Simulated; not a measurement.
# Cd_i (6-fold void) (+2) in a 42-atom cell of Na2CdCl4 (Pbam), part 2 of 2

Wanted: the geometry of Cd_i (6-fold void) at charge +2 in Na2CdCl4 (Pbam), and the states that it brings. We take a cell of 42 host atoms with 1 Cd put in.

Plane-wave PAW DFT, PBEsol and r2SCAN; relaxation and single points of a defect supercell at fixed charge in a uniform background.

So far: Starting point; Relaxation, PBEsol.

## 3. Single point

Level of this step: plane-wave PAW DFT, PBEsol; single point of a charged defect supercell on the structure relaxed with PBEsol.

The relaxed structure is kept and the sampling changed to a 2×2×2 shifted mesh. This run also reports how far each state near the gap is spread.

The sampling is now a 2×2×2 shifted mesh.

Contents of qp2.point/input.yaml:

```yaml
crystal:
  checkpoint: "../qp2.relax.run"
  host: checkpoint
total_charge: 2
basis:
  ecutwfc: 420
  xc_grid: 2
hamiltonian:
  xc: pbesol
kpoints:
  mp_grid: { grid: [2, 2, 2], shift: [0.5, 0.5, 0.5] }
scf:
  occupations: { method: fermi_dirac, width: 0.01 }
  max_iter: 80
output:
  forces: true
  eigenvalues: true
  charged_corrections:
    epsilon: [2.92, 3.06, 3.11]
    static_epsilon: [7.21, 10.01, 7.47]
    defect_position: [0.484014, 0.031612, 0.666667]
  eigenstates: { localisation: true }
  populations: true
  band_densities: [{ bands: [v1, v1] }, { bands: [c1, c1] }]
  write_density: true
  write_potential: true
  volumetric_format: npy
checkpoint:
  read: "../qp2.relax.run"
  write: "../qp2.point.run"
  compress: false
  write_wavefunctions: false
  write_every: 100000
```

On the command line:

```
> dft run input.yaml --threads 4 --pin off --max-ram 6594MiB --backend cpu --events-out ev --progress --plain --runs-dir out
```

Numbers of over 12 decimals in the logs are rounded to 6 here.

Log:

```text
[...]
crystal.checkpoint: the structure is that of <dir>, a `relax` run, at its step 13: its result, under pbesol at a charge of 2 e; 43 atoms read, 0 with a starting moment; crystal.structure_sha256 for this input is
[...]
Crystal: 43 atoms, lattice volume = 973.754 Å³
Basis set: ecut = 420 eV, 19019 PW (Γ), exchange–correlation on 96×160×160 points (8 copies of the dense FFT grid, shifted against one another)
Bands: 250, of which v1, the nominal top of the filled ones, is band 207 counted from 1 (206 counted from 0)
Symmetry: 1 space group operations
[...]
k-points: 4 of 8 (time reversal used)
[...]
SCF iter   4: F=-100531.028760 eV  HF=-100531.028760 eV  |F-HF|=7.83e-9  |Δ(HF+E_count)|=   1.03e-7  Δρ=2.11e-6  dr2=6.37e-8  ethr=2.42e-11  ⟨swp⟩=11.8  Hψ=6620  notcnv=0
SCF 1 converged in 4 iterations: F = -100531.028760 eV  dr2 = 6.37e-8
[...]
SCF converged after 4 iterations
Free energy (F): -100531.028760 eV
[...]
Internal energy: -100531.028760 eV  (E = F + TS)
E sigma→0 (E₀):  -100531.028760 eV
Fermi energy:    4.830524 eV
[...]
--- Forces (eV/Å), atoms counted from 1 ---
  atom   1  Na     0.00069052    -0.00037125     0.00037588
  atom   2  Na     0.00095079    -0.00012375     0.00029857
  [... 14 atoms left out ...]
  atom  17  Na     0.00020665     0.00380389    -0.00100158
  [... 9 atoms left out ...]
  atom  27  Cl     0.00134466     0.00209149     0.00047100
  atom  28  Cl     0.00261082    -0.00026216    -0.00101307
  [... 2 atoms left out ...]
  atom  31  Na     0.00078217     0.00361822     0.00050444
  [... 2 atoms left out ...]
  atom  34  Cd    -0.00147346     0.00288818     0.00109499
  [... 2 atoms left out ...]
  atom  37  Cl    -0.00065303    -0.00285591     0.00041510
  [... 1 atom left out ...]
  atom  39  Cl     0.00245019    -0.00557991    -0.00055905
  [... 1 atom left out ...]
  atom  41  Cl    -0.00129390    -0.00097747    -0.00238045
  atom  42  Cl     0.00035161    -0.00111455     0.00076314
  atom  43  Cd    -0.00249856     0.00150477    -0.00082062
  max |Σ_I F_I| component: 1.51e-5 eV/Å
[...]
F Makov-Payne    = n/a  (the rows are of the electrons' constant alone; dft place-levels tells what screens the charge)
[...]
--- Band table (eV) ---
[...]
[... further k-points left out ...]
--- Löwdin populations: 43 sites ---
  site symbol       q [e]
     0     Na      8.3029
     1     Na      8.3024
  [... 14 atoms left out ...]
    16     Na      8.3275
  [... 9 atoms left out ...]
    26     Cl      7.5573
    27     Cl      7.5709
  [... 2 atoms left out ...]
    30     Na      8.3274
  [... 2 atoms left out ...]
    33     Cd     18.6492
  [... 2 atoms left out ...]
    36     Cl      7.6169
  [... 1 atom left out ...]
    38     Cl      7.5868
  [... 1 atom left out ...]
    40     Cl      7.5561
    41     Cl      7.5716
    42     Cd     18.6532
  spilling = 0.004027 (of n_electrons = 414.000000)
--- Band densities, each state counted as filled ---
  window                                       electrons  max residual (eV)  cut levels
  bands: [v1, v1]                               2.000000             3.2e-9           0
  bands: [c1, c1]                               2.000000             2.4e-4           0
```

Run time: 50 s. Hardware: 4 threads of Arm Neoverse V2, shared host; peak memory 4.2 GiB.

Under PBEsol at a 2×2×2 shifted mesh the largest force component on this structure is 0.01 eV/Å.

From eigenstates.tsv, first k-point; energies on the run's zero. The participation number counts the atoms that a state is spread over, of 43; bands count from 0.

| spin | band | energy (eV) | occupation | participation | largest share on | share |
| --- | --- | --- | --- | --- | --- | --- |
| both | 201 | 2.841 | 2.00 | 18.3 | Cl7 | 0.13 |
| both | 202 | 2.876 | 2.00 | 19.3 | Cl8 | 0.11 |
| both | 203 | 2.956 | 2.00 | 14.6 | Cl7 | 0.15 |
| both | 204 | 2.974 | 2.00 | 20.8 | Cl8 | 0.10 |
| both | 205 | 3.059 | 2.00 | 17.1 | Cl12 | 0.12 |
| both | 206 | 3.099 | 2.00 | 13.9 | Cl26 | 0.13 |
| both | 207 | 6.563 | 0.00 | 8.5 | Cd43 | 0.29 |
| both | 208 | 7.582 | 0.00 | 24.4 | Cd33 | 0.09 |
| both | 209 | 7.727 | 0.00 | 12.9 | Cd6 | 0.18 |
| both | 210 | 7.913 | 0.00 | 7.5 | Cd34 | 0.32 |
| both | 211 | 8.056 | 0.00 | 17.7 | Cd20 | 0.14 |

Under PBEsol at the first k-point of a 2×2×2 shifted mesh, the highest filled state is spread over 14 of 43 atoms, and the lowest empty one, 3.46 eV above it, is spread over 9 of 43 atoms.

Löwdin populations of the atoms near the centre, and their excess over far atoms of the same element, which can also hold differences between inequivalent host sites (the log counts sites from 0):

| atom | distance from the centre (Å) | electrons | excess |
| --- | --- | --- | --- |
| Cd43 | 0.44 | 18.653 | 0.011 |
| Cl27 | 2.27 | 7.557 | -0.033 |
| Cl41 | 2.28 | 7.556 | -0.034 |
| Cl28 | 2.80 | 7.571 | -0.019 |
| Cl42 | 2.82 | 7.572 | -0.019 |
| Cl39 | 2.94 | 7.587 | -0.004 |
| Cd34 | 3.15 | 18.649 | 0.008 |
| Na17 | 3.31 | 8.328 | 0.026 |

Smooth density of the highest filled band in the ab plane at fractional z = 0.667, through the centre, with atoms of Cd and Cl within 0.45 Å of it.

Ten steps, logarithmic in the rise over the least value, from '_' (0.00 × 1e-3 Å⁻³) to '@' (6.24 × 1e-3 Å⁻³), each cell a mean:
```
%%%%++::__________________....__....++
##**..________________________..::..--
--..________________________..--++**++
++--..______________________..==##%%%%
++::________......________..--++++####
::..______..::----..______::++##%%##++
::______..::::::::..______..==**####++
..______..------::..________..::----::
__________..::::::________..........__
________________________..::----::....
______..______....==++--..--====--::..
......::::....++%%@@%%++..::------::..
....::----::..==####==::__..::::::....
__..::------......__________......____
____....::....______..________________
..::::..__________..::::::..__________
==******==::______..::----::..______::
++%%@@@@##==..____..::::::::..______::
==**%%%%##==..____..--==--..______..::
%%@@@@**--..______....::..________::++
##@@@@##==..____________________..::++
==++++==::..____..::--::__________..::
++##==__________--**##**::....____..__
%%%%++__________..------..........::==
```
Columns run along a (7.0 Å), rows up along b (11.9 Å). Atoms in or near the plane, at fractional coordinates: Cd at (0.49, 0.50), Cd at (0.04, 0.99), Cl at (0.11, 0.21), Cl at (0.89, 0.80), Cl at (0.60, 0.27), Cl at (0.37, 0.71), Cd at (0.53, 0.05).

Smooth density of the lowest empty band in the ab plane at fractional z = 0.667, through the centre, with atoms of Cd and Cl within 0.45 Å of it.

Ten steps, logarithmic in the rise over the least value, from '0' (0.00 Å⁻³) to '9' (0.17 Å⁻³), each cell a mean:
```
0000003577777642100
0000001356665431000
0000000234443210000
0000000112222101221
0000000000010002211
1000001110000001012
0000001111000000001
0000001111000000000
0000000000000000000
0000000000110000000
0000001111121000000
0000012124322100000
0000012324333210000
0000002333444321000
0000001234555421100
0000000012455431100
0000000012355310000
2101100025654300001
3213200014665300001
1123102343332100001
0011024666666532000
0000135775667753100
0000135767977753100
0000024676767753100
```
Columns run along a (7.0 Å), rows up along b (11.9 Å). Atoms in or near the plane, at fractional coordinates: Cd at (0.49, 0.50), Cd at (0.04, 0.99), Cl at (0.11, 0.21), Cl at (0.89, 0.80), Cl at (0.60, 0.27), Cl at (0.37, 0.71), Cd at (0.53, 0.05).

Electrostatic potential energy in the ab plane at fractional z = 0.667, through the centre, with atoms of Cd and Cl within 0.45 Å of it. With pseudopotentials it is smooth inside the atoms' cores, unlike the true potential.

Ten even steps from '_' (-43 eV) to '@' (10 eV), each cell a mean:
```
----==**%%@@@@@@%%##**##%%@@@@@@%%**==
++++**%%@@@@@@@@@@@@@@@@@@@@@@@@@@%%**
%%%%@@@@@@@@@@@@@@@@@@@@@@@@@@@@%%%%%%
%%@@@@@@@@@@@@@@@@@@@@@@@@@@@@**--::++
**@@@@@@@@@@@@@@@@@@@@@@@@@@%%--______
##@@@@@@@@##==--++%%@@@@@@@@%%==..__::
@@@@@@@@%%==______**@@@@@@@@@@%%####%%
@@@@@@@@@@++____..**@@@@@@@@@@@@@@@@@@
@@@@@@@@@@%%##**##%%@@@@@@@@@@@@@@@@@@
@@@@@@@@@@@@@@%%%%##%%%%@@@@@@@@@@@@@@
@@@@@@@@@@@@%%**======**%%@@@@@@@@@@@@
@@@@@@@@@@@@##++--::--++##@@@@@@@@@@@@
@@@@@@@@@@@@%%++==--==++%%@@@@@@@@@@@@
@@@@@@@@@@@@@@%%******%%@@@@@@@@@@@@@@
@@@@@@@@@@@@@@@@@@@@@@@@@@@@@@@@@@@@@@
@@@@@@@@@@@@@@@@@@@@%%####@@@@@@@@@@@@
@@@@@@@@@@@@@@@@@@**::__..++@@@@@@@@@@
##==--++%%@@@@@@@@++______==%%@@@@@@@@
==______**@@@@@@@@##==::--##@@@@@@@@%%
++____..**@@@@@@@@@@%%%%%%@@@@@@@@@@@@
%%****##@@@@@@@@%%##**##%%@@@@@@@@@@@@
%%%%%%@@@@@@@@%%++==--==**%%@@@@@@@@@@
++++**%%@@@@@@##==--::--++%%@@@@@@%%**
----==**%%@@@@%%++==--==**%%@@@@%%**==
```
Columns run along a (7.0 Å; values clipped at the 3rd and 97th percentile), rows up along b (11.9 Å). Atoms in or near the plane, at fractional coordinates: Cd at (0.49, 0.50), Cd at (0.04, 0.99), Cl at (0.11, 0.21), Cl at (0.89, 0.80), Cl at (0.60, 0.27), Cl at (0.37, 0.71), Cd at (0.53, 0.05).

## 4. Single point on the relaxed structure, r2SCAN

r2SCAN on the same structure is run to see how far the result rests on the functional, though not on the errors that semilocal functionals share; the sampling changes too, to one point at (¼, ¼, ¼), so differences hold both changes. This run also reports how far each state near the gap is spread.

The sampling is now one point at (¼, ¼, ¼).

qp2.r2scan/input.yaml, as its differences from qp2.point/input.yaml of step 3:

```diff
@@ -5,8 +5,8 @@
 basis:
-  ecutwfc: 420
+  ecutwfc: 500
   xc_grid: 2
 hamiltonian:
-  xc: pbesol
+  xc: r2scan
 kpoints:
-  mp_grid: { grid: [2, 2, 2], shift: [0.5, 0.5, 0.5] }
+  mp_grid: { grid: [1, 1, 1], shift: [0.25, 0.25, 0.25] }
 scf:
@@ -27,5 +27,5 @@
   volumetric_format: npy
+  elf: true
 checkpoint:
-  read: "../qp2.relax.run"
-  write: "../qp2.point.run"
+  write: "../qp2.r2scan.run"
   compress: false
```

Log:

```text
[...]
Crystal: 43 atoms, lattice volume = 973.754 Å³
Basis set: ecut = 500 eV, 24721 PW (Γ), exchange–correlation on 108×180×180 points (8 copies of the dense FFT grid, shifted against one another)
Bands: 250, of which v1, the nominal top of the filled ones, is band 207 counted from 1 (206 counted from 0)
Symmetry: 1 space group operations
[...]
k-points: 1
[...]
SCF iter   1: F=—  HF=-101830.660200 eV  |F-HF|=—  |Δ(HF+E_count)|=         —  Δρ=1.82e-2  dr2=2.62e0  dr2_τ=1.08e-1  ethr=1.77e-3  ⟨swp⟩=6.0  Hψ=925  notcnv=0  defer=30
[...]
SCF iter   9: F=-101829.855588 eV  HF=-101829.855588 eV  |F-HF|=4.53e-9  |Δ(HF+E_count)|=   5.19e-8  Δρ=6.51e-7  dr2=5.95e-9  dr2_τ=5.75e-10  ethr=2.42e-11  ⟨swp⟩=19.0  Hψ=1994  notcnv=0
SCF 1 converged in 9 iterations: F = -101829.855588 eV  dr2 = 5.95e-9
[...]
SCF converged after 9 iterations
[...]
atom  42  Cl    -0.02821570     0.02629178     0.07524805
  atom  43  Cd     0.00606851    -0.01334518    -0.00213246
  max |Σ_I F_I| component: 1.78e-3 eV/Å
[...]
--- Band table (eV) ---
[...]
--- Löwdin populations: 43 sites ---
  site symbol       q [e]
     0     Na      8.2843
     1     Na      8.2844
  [... 14 atoms left out ...]
    16     Na      8.3083
  [... 9 atoms left out ...]
    26     Cl      7.5974
    27     Cl      7.6115
  [... 2 atoms left out ...]
    30     Na      8.3080
  [... 2 atoms left out ...]
    33     Cd     18.5896
  [... 2 atoms left out ...]
    36     Cl      7.6502
  [... 1 atom left out ...]
    38     Cl      7.6219
  [... 1 atom left out ...]
    40     Cl      7.5965
    41     Cl      7.6123
    42     Cd     18.5922
  spilling = 0.003538 (of n_electrons = 414.000000)
--- Band densities, each state counted as filled ---
  window                                       electrons  max residual (eV)  cut levels
  bands: [v1, v1]                               2.000000            6.9e-10           0
  bands: [c1, c1]                               2.000000             1.4e-4           0
[key lines of the parts left out:]
Free energy (F): -101829.855588 eV
Fermi energy:    4.840703 eV
```

Wall time 31 s (4 threads); peak memory 2.1 GiB; 2 min of CPU time.

Under r2SCAN at one point at (¼, ¼, ¼) the largest force component on this structure is 0.16 eV/Å, so it isn't at rest in these settings.

Under r2SCAN at one point at (¼, ¼, ¼), the highest filled state is spread over 14 of 43 atoms, and the lowest empty one, 4.11 eV above it, is spread over 7 of 43 atoms.

Smooth density of the highest filled band in the ab plane at fractional z = 0.667, through the centre, with atoms of Cd and Cl within 0.45 Å of it.

Ten steps, logarithmic in the rise over the least value, from '_' (0.00 × 1e-3 Å⁻³) to '@' (3.50 × 1e-3 Å⁻³), each cell a mean:
```
====::________..................____::
::....__________________________......
....________________________..::----::
____________________________::--++==::
::__________________________..--==----
--..__________......__________..--++++
::..______........____________..--==--
..______..::--::..____________........
__________......__________..::::::....
________________________..::------::..
..__________..::::==++::..--======--::
..........__::**@@@@@@++..--======--..
....::::::....++####++--__..------::..
....::::::..__..::____..____........__
__....::::..______......______________
____....__________....::..____________
..::::::..________..::::..__________..
--++++==--..______..::::::..________..
--==++++==..______..::--::..________..
--++++++--..________......__________..
--==++==::..______________________..::
::::::::..____....------..............
........____....--##%%##::..::....____
====..______......====--..::::....__::
```
Columns run along a (7.0 Å), rows up along b (11.9 Å). Atoms in or near the plane, at fractional coordinates: Cd at (0.49, 0.50), Cd at (0.04, 0.99), Cl at (0.11, 0.21), Cl at (0.89, 0.80), Cl at (0.60, 0.27), Cl at (0.37, 0.71), Cd at (0.53, 0.05).

## 5. Outcome

* charge: +2
* total moment: none, the run has no spin polarisation
* energy gained in the first finished relaxation of this state as set up: 2.27 eV, from the start as set up
* largest displacement from the places given at the start (PBEsol): 0.71 Å
* neighbours of Cd43 (PBEsol): Cl 2.56, Cl 2.56, Cl 2.57, Cl 2.57, Cl 2.61, Na 3.25, Na 3.26 Å
* highest filled state at the first k-point (PBEsol, 2×2×2 shifted mesh): spread over 14 of 43 atoms
* lowest empty state at the first k-point (PBEsol, 2×2×2 shifted mesh): 3.46 eV above it, spread over 9 of 43 atoms
* highest filled state at the first k-point (r2SCAN, one point at (¼, ¼, ¼)): spread over 14 of 43 atoms
* lowest empty state at the first k-point (r2SCAN, one point at (¼, ¼, ¼)): 4.11 eV above it, spread over 7 of 43 atoms

At charge +2 the cell relaxes by 2.27 eV from its start (a figure that depends in part on that start) in its first finished relaxation; after the last one (PBEsol) atoms stand up to 0.71 Å from the places given at the start; at the first k-point (PBEsol, 2×2×2 shifted mesh) the highest filled state is spread over 14 of 43 atoms and the lowest empty one lies 3.46 eV above it. The energy fell by 2.266 eV from the randomly displaced start; against the sites as typed, Na17 ends farthest off, by 0.71 Å, once the mean shift is taken out. Atoms in the farther half of the cell moved by 0.11 Å (median): the host may distort by itself, the coarse k-points may move its atoms, or the cell is too small for the defect's strain, so these moves and energies may not be those of an isolated defect. Keep in mind (PBEsol results): the images are only 7.0 Å apart; PBEsol makes the gap too small and tends to spread out bound carriers; spin–orbit coupling, which can matter with heavy atoms, is left out.

[Logs are printed without paths, hosts, clocks, repeated set-up lines and the standing remarks that a program may print on its own settings, such as how far it seeks lower states.]

[Hosts, paths, dates, database ids (printed as entryN), source tags and the programs' standing remarks are cut or masked in the printed files.]

[A defect's name tells the site on which it was built; relaxed atoms can leave that site.]

[For some hosts the program warned that the k-mesh of the response run may be too coarse for force constants and the static dielectric constant; such warnings are not shown here.]
